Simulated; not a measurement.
# Copper along the (210) normal: resistivity times mean free path from the ballistic conductance, and the ballistic length of a line

## What is wanted

As a copper interconnect gets shorter, its resistance stops falling in proportion to its length, because a contact resistance remains even without scattering. Two numbers are needed to plan for this: the product $\rho\lambda$ of resistivity and mean free path, which enters most models of narrow lines, and the length at which scattering inside the line begins to outweigh the contact resistance. Both are obtained here from a count of the conducting channels through a (210) plane.

## Model

Take a conductor between two wide reservoirs at a small voltage. A state with velocity $v_z>0$ carries the current $ev_z$ per length, and the one-dimensional density of states is $1/(hv_z)$. The velocity cancels, so each open channel conducts $e^2/h$ per spin. A cross-section $A$ holds $AS_\perp/(2\pi)^2$ channels per spin, where $S_\perp$ is the area of the right-moving half of the Fermi surface projected along the current. Written as an average over the Fermi surface, with $g$ the density of states per volume,

$$\frac{G}{A}=\frac{2e^2}{h}\,\frac{S_\perp}{(2\pi)^2}=\frac{e^2g}{2}\langle|v_z|\rangle .$$

For diffusive transport, the Boltzmann equation with the same mean free path $\lambda$ for all states gives

$$\frac{1}{\rho\lambda}=e^2g\left\langle\frac{v_z^2}{|v|}\right\rangle=\frac{e^2g\langle|v|\rangle}{3},$$

where the last step needs only cubic symmetry. On a spherical Fermi surface $\langle|v_z|\rangle=v/2$, so that $G/A=e^2gv/4$ and

$$\rho\lambda=\frac{3}{4\,G/A}.$$

Copper's Fermi surface is a distorted sphere with necks that reach the zone boundary. The relation still holds exactly if $G/A$ is averaged over all directions of current, since the mean of $|\cos\theta|$ over directions is 1/2. The approximation is therefore to let one face stand for that average.

For a line of length $L$, the contact and bulk terms are added in series, which is right in both limits and interpolates between them:

$$RA=\frac{A}{G}+\rho L,\qquad T=\frac{\lambda_b}{\lambda_b+L},\qquad \lambda_b=\frac{1}{\rho\,(G/A)}=\frac{4\lambda}{3}.$$

Here $T$ is the transmitted share of the channels' flux and $\lambda_b$ the backscattering length.

## Working

The channel count and the resistivity are computed values. Starting structures of one or more of the runs came from the Crystallography Open Database.

| quantity | symbol | value | unit | origin |
| --- | --- | --- | --- | --- |
| open channels per spin in the cell's cross-section, zone and thermal mean at 300 K | $M$ | 2.148 | – | computed [1] |
| cross-section of the cell | $A$ | 14.61 | Å² | computed [1] |
| largest error estimate of the full conductance (mostly its k mesh) | $\delta_G$ | 1.9 | % | computed [1] |
| volume per atom in the ballistic calculation | $V_1$ | 11.81 | Å³ | from the cell |
| volume per atom in the calculation of the Fermi-surface integral | $V_2$ | 11.96 | Å³ | computed [2] |
| phonon-limited resistivity at 300 K | $\rho$ | 1.819 | µΩ cm | computed [2] |
| length of the line | $L$ | 10 | nm | chosen condition |
| side of its square section | $w$ | 8 | nm | chosen condition |

[1] Computed: unnamed code, plane-wave DFT, PBE, PAW files; ballistic transport by layer matching (Landauer), zero bias.

[2] Computed: unnamed code, DFT PBE, scalar-relativistic, plane waves, PAW.

Constants: $G_0$ = 7.7481×10⁻⁵ S.

With $G_0=2e^2/h$, which includes both spins, the conductance per area is

$$\frac{G}{A}=\frac{G_0M}{A}=\frac{7.7481\times10^{-5}\ \mathrm{S}\times2.148}{14.61\times10^{-20}\ \mathrm{m^2}}=1.139\times10^{15}\ \mathrm{S/m^2}.$$

The product follows:

$$\rho\lambda=\frac{3}{4\times1.139\times10^{15}\ \mathrm{S/m^2}}=6.585\times10^{-16}\ \Omega\,\mathrm{m^2}.$$

Division by the phonon-limited resistivity at 300 K, $1.819\ \mu\Omega\,\mathrm{cm}=1.819\times10^{-8}\ \Omega\,\mathrm{m}$, gives the mean free path:

$$\lambda=\frac{6.585\times10^{-16}\ \Omega\,\mathrm{m^2}}{1.819\times10^{-8}\ \Omega\,\mathrm{m}}=36.2\ \mathrm{nm}.$$

The backscattering length is

$$\lambda_b=\frac{1}{1.139\times10^{15}\ \mathrm{S/m^2}\times1.819\times10^{-8}\ \Omega\,\mathrm{m}}=48.3\ \mathrm{nm}.$$

For a line 10 nm long with a square section of side 8 nm, the ballistic and diffusive parts of the resistance are

$$R_b=\frac{1}{1.139\times10^{15}\ \mathrm{S/m^2}\times(8\times10^{-9}\ \mathrm{m})^2}=13.7\ \Omega,$$

$$R_d=\frac{\rho L}{w^2}=\frac{1.819\times10^{-8}\ \Omega\,\mathrm{m}\times10\times10^{-9}\ \mathrm{m}}{(8\times10^{-9}\ \mathrm{m})^2}=2.84\ \Omega,$$

and the transmitted share is

$$T=\frac{48.3}{48.3+10}=0.828.$$

| step | symbol | value | unit |
| --- | --- | --- | --- |
| conductance per area | $G/A$ | 1.139 | 10¹⁵ S/m² |
| product of resistivity and mean free path | $\rho\lambda$ | 6.585 | 10⁻¹⁶ Ω m² |
| mean free path | $\lambda$ | 36.2 | nm |
| backscattering length | $\lambda_b$ | 48.3 | nm |
| ballistic part of the line's resistance | $R_b$ | 13.7 | Ω |
| diffusive part, with specular walls | $R_d$ | 2.84 | Ω |
| share of the channels' flux that is transmitted | $T$ | 0.828 | – |

| quantity | model | reference value | unit | model less reference |
| --- | --- | --- | --- | --- |
| product of resistivity and mean free path | 6.585 | 6.76 (a) | 10⁻¹⁶ Ω m² | −0.17 (−2.6 %) |

(a) Full calculation, as in [2].

## How far the numbers can be trusted

The reference for $\rho\lambda$ is a separate PBE calculation that integrates $v_z^2/|v|$ over the Fermi surface and so avoids the spherical step. The estimate lies 2.6 % below it. Part of this comes from the cells: the ballistic calculation has 11.81 Å³ per atom, the reference 11.96 Å³. Areas in reciprocal space scale as $V^{-2/3}$, hence $\rho\lambda$ as $V^{2/3}$, and the smaller cell lowers the estimate by about 0.8 %. The remainder is no larger than the 1.9 % error estimate of the conductance, which is mostly due to its k mesh. The two calculations thus agree, and no deviation of the (210) face from the directional average can be read from them.

This agreement does not test the assumption of a single mean free path, which both values share. The full calculation of the resistivity, which treats the scattering state by state, shows that the assumption is a fair one: most of the current is carried by states with mean free paths between roughly 35 and 45 nm. Nor does the agreement test the resistivity itself, on which $\lambda$ and $\lambda_b$ depend inversely. If $\rho$ is off by roughly 10 %, $\lambda_b$ is off by about 5 nm.

For the 8 nm line, the walls matter more. The diffusive part above assumes specular walls, yet the line is much narrower than $\lambda$. If the walls scatter diffusely, an electron loses its direction after travelling a distance of the order of the width. The full calculation for a square wire of this width with diffuse walls gives about six times the bulk resistivity, which brings the crossover length down to roughly the width itself. Grain boundaries act in the same sense.

The reservoirs also add a spreading resistance of about $\rho/4a$ on each side, with $a$ the contact radius. For $a\approx w/2$ the two sides together give about $\rho/w$, which is $w/L$ times $R_d$: here nearly as much as the diffusive part itself.

## Answer

The channel count gives $\rho\lambda=6.6\times10^{-16}\ \Omega\,\mathrm{m^2}$, with a doubt of a few per cent. A copper line with smooth walls and no grain boundaries is more ballistic than diffusive at 300 K below about 48 nm. This is a crossover, with half the flux transmitted at that length; for nine tenths, the line must be shorter than a ninth of $\lambda_b$. The 10 nm line meets the first criterion but not the second, and with fully diffuse walls it lies close to the crossover.

## What would improve it

For $\rho\lambda$, a denser k mesh and an average over several faces would remove the main doubts. For $\lambda_b$, the resistivity should be checked with a finer phonon mesh and against a measurement on pure bulk copper. For real lines, the most useful measurement is resistance against length at fixed width: the slope gives the resistivity including walls and grains, and the intercept gives the ballistic and spreading parts together.

## Range of validity

- **Temperature:** $\rho\lambda$ hardly changes, because it depends on the Fermi surface alone. Around and above room temperature $\rho$ rises roughly in proportion to temperature, and $\lambda_b$ shrinks accordingly. On cooling, $\lambda_b$ grows until impurities and defects limit it.
- **Width:** the channel count per area requires a width of many Fermi wavelengths, each roughly half a nanometre. In thinner wires, separate subbands must be counted. Diffuse walls matter much earlier: in a square wire nearly three mean free paths wide, they still raise the resistivity by about a third in the full calculation.
- **Length:** far above $\lambda_b$ the contact term is negligible and Ohm's law remains.
- **Alloying:** dilute impurities raise $\rho$ and shorten $\lambda$ at nearly constant product. Strong alloying changes the Fermi surface, and the channels must be counted again.
- **Voltage:** the formulas are for small bias. At high current, heating and phonon emission raise the resistance.

Measured cost of this study's runs, whether or not they are used above (PBE, Cu, cutoff 420 eV), all on 4 threads of Arm Neoverse V1, shared host:

| run | atoms | k-mesh | q-mesh | dense mesh | wall time |
| --- | --- | --- | --- | --- | --- |
| SCF and transmission | 4 | 12×12×12 | – | – | 3.9 min |
| cell relaxation | 1 | 14×14×14 | – | – | 1.7 s |
| DFPT phonons and electron-phonon coupling | 1 | 24×24×24 | 6×6×6 | 36×36×36 | 26 min |
